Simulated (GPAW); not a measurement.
Two runs on LiF (Griceite).

```
Li F
1.0
     0.00000    2.01400    2.01400
     2.01400    0.00000    2.01400
     2.01400    2.01400    0.00000
Li F
1 1
Direct
  0.00000 0.00000 0.00000
  0.50000 0.50000 0.50000
```

The cell and positions come from the Crystallography Open Database and are kept as given unless a step says otherwise.

The first (GPAW, G0W0 on PBE, PAW, 6×6×6 mesh, 68 bands, screening to 150 eV, Godby-Needs plasmon pole) moved the gap on the mesh from 9.07 eV to 13.26 eV.

What gap does the second give (GPAW, one-shot HSE06 on PBE, PAW, 6×6×6 mesh, static)?

11.31 eV, that is −1.95 eV from the first. A hybrid holds a fixed share of exchange, and no screening is computed.

Wall times in the study that this comes from, which may hold more runs than are used here (GPAW, LiF, 2 atoms, cutoff 600 eV), all on 4 MPI ranks of Arm Neoverse V1, shared host:

| run | level | k-mesh | bands | screening cutoff | frequencies | wall time |
| --- | --- | --- | --- | --- | --- | --- |
| SCF | PBE | 10×10×10 | – | – | – | 5.2 s |
| states at fixed density | PBE | 6×6×6 | 156 | – | – | 5 s |
| G0W0 | PBE | 6×6×6 | 68 | 150 eV | plasmon pole | 27 s |
| hybrid levels | HSE06 on PBE | 6×6×6 | – | – | – | 3.2 s |

Each time is that of one step. Some steps read the files of earlier runs, which need not all be listed here.

[Paths, hosts, dates, memory and timing lines, banners, echoed tables and standing remarks are left out of the program output.]

[Logs are printed without paths, hosts, clocks, repeated set-up lines and the standing remarks that a program may print on its own settings, such as how far it seeks lower states.]

[Runs of the session that timed out or met a known fault of the program may be left out.]

[Hosts, paths, dates, database ids (printed as entryN), source tags and the programs' standing remarks are cut or masked in the printed files.]
